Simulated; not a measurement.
An input for the program (HfO2 (P2_1/c)):

```yaml
crystal:
  lattice:
    - [5.118, 0.0, 0.0]
    - [0.0, 5.1857, 0.0]
    - [-0.8586630598, 0.0, 5.2138671406]
  atoms:
    - { symbol: Hf, position: [0.2755, 0.0397, 0.208] }
    - { symbol: Hf, position: [0.7245, 0.5397, 0.292] }
    - { symbol: Hf, position: [0.7245, 0.9603, 0.792] }
    - { symbol: Hf, position: [0.2755, 0.4603, 0.708] }
    - { symbol: O, position: [0.4487, 0.7581, 0.4801] }
    - { symbol: O, position: [0.5513, 0.2581, 0.0199] }
    - { symbol: O, position: [0.5513, 0.2419, 0.5199] }
    - { symbol: O, position: [0.4487, 0.7419, 0.9801] }
    - { symbol: O, position: [0.0742, 0.3316, 0.3467] }
    - { symbol: O, position: [0.9258, 0.8316, 0.1533] }
    - { symbol: O, position: [0.9258, 0.6684, 0.6533] }
    - { symbol: O, position: [0.0742, 0.1684, 0.8467] }
kpoints:
  mp_grid: { grid: [4, 4, 4] }
hamiltonian:
  xc: pbe
scf:
  occupations: { method: fixed }
gw:
  n_empty_bands: 758
  ecut_chi: 180.0
  qp_bands: [v4, c4]
  qp_kpoints: band_edges
  screening: { model: contour_deformation }
```

```sh
dft run input.yaml --threads 3 --pin off --max-ram 92160MiB --backend cuda --events-out ev --progress --plain --runs-dir out --devices 1 --max-vram 13GiB  # rebuilt from the run's record
```

How long will it take on 1 × NVIDIA H100 80GB HBM3 (shared by 6 runs) with 3 threads of AMD EPYC 7R13 (Zen 3), shared host, and how much memory?

It took 3.4 min; on shared hardware allow 1.7 min to 6.8 min. Peak host memory was 5.2 GiB. The sizes that set the cost: 2699 plane waves a state, 30 irreducible k points, 834 bands summed, 765 plane waves in the screening and 7 SCF cycles.

The screening grows as filled bands × empty bands × pairs of k points, times the square of the screening basis for the matrix.

[Paths, hosts, dates, memory and timing lines, banners, echoed tables and standing remarks are left out of the program output.]

[Logs are printed without paths, hosts, clocks, repeated set-up lines and the standing remarks that a program may print on its own settings, such as how far it seeks lower states.]

[Runs of the session that timed out or met a known fault of the program may be left out.]

[Cells called generated may have been cut or substituted from an entry of the Crystallography Open Database or the Materials Project.]

[Hosts, paths, dates, database ids (printed as entryN), source tags and the programs' standing remarks are cut or masked in the printed files.]
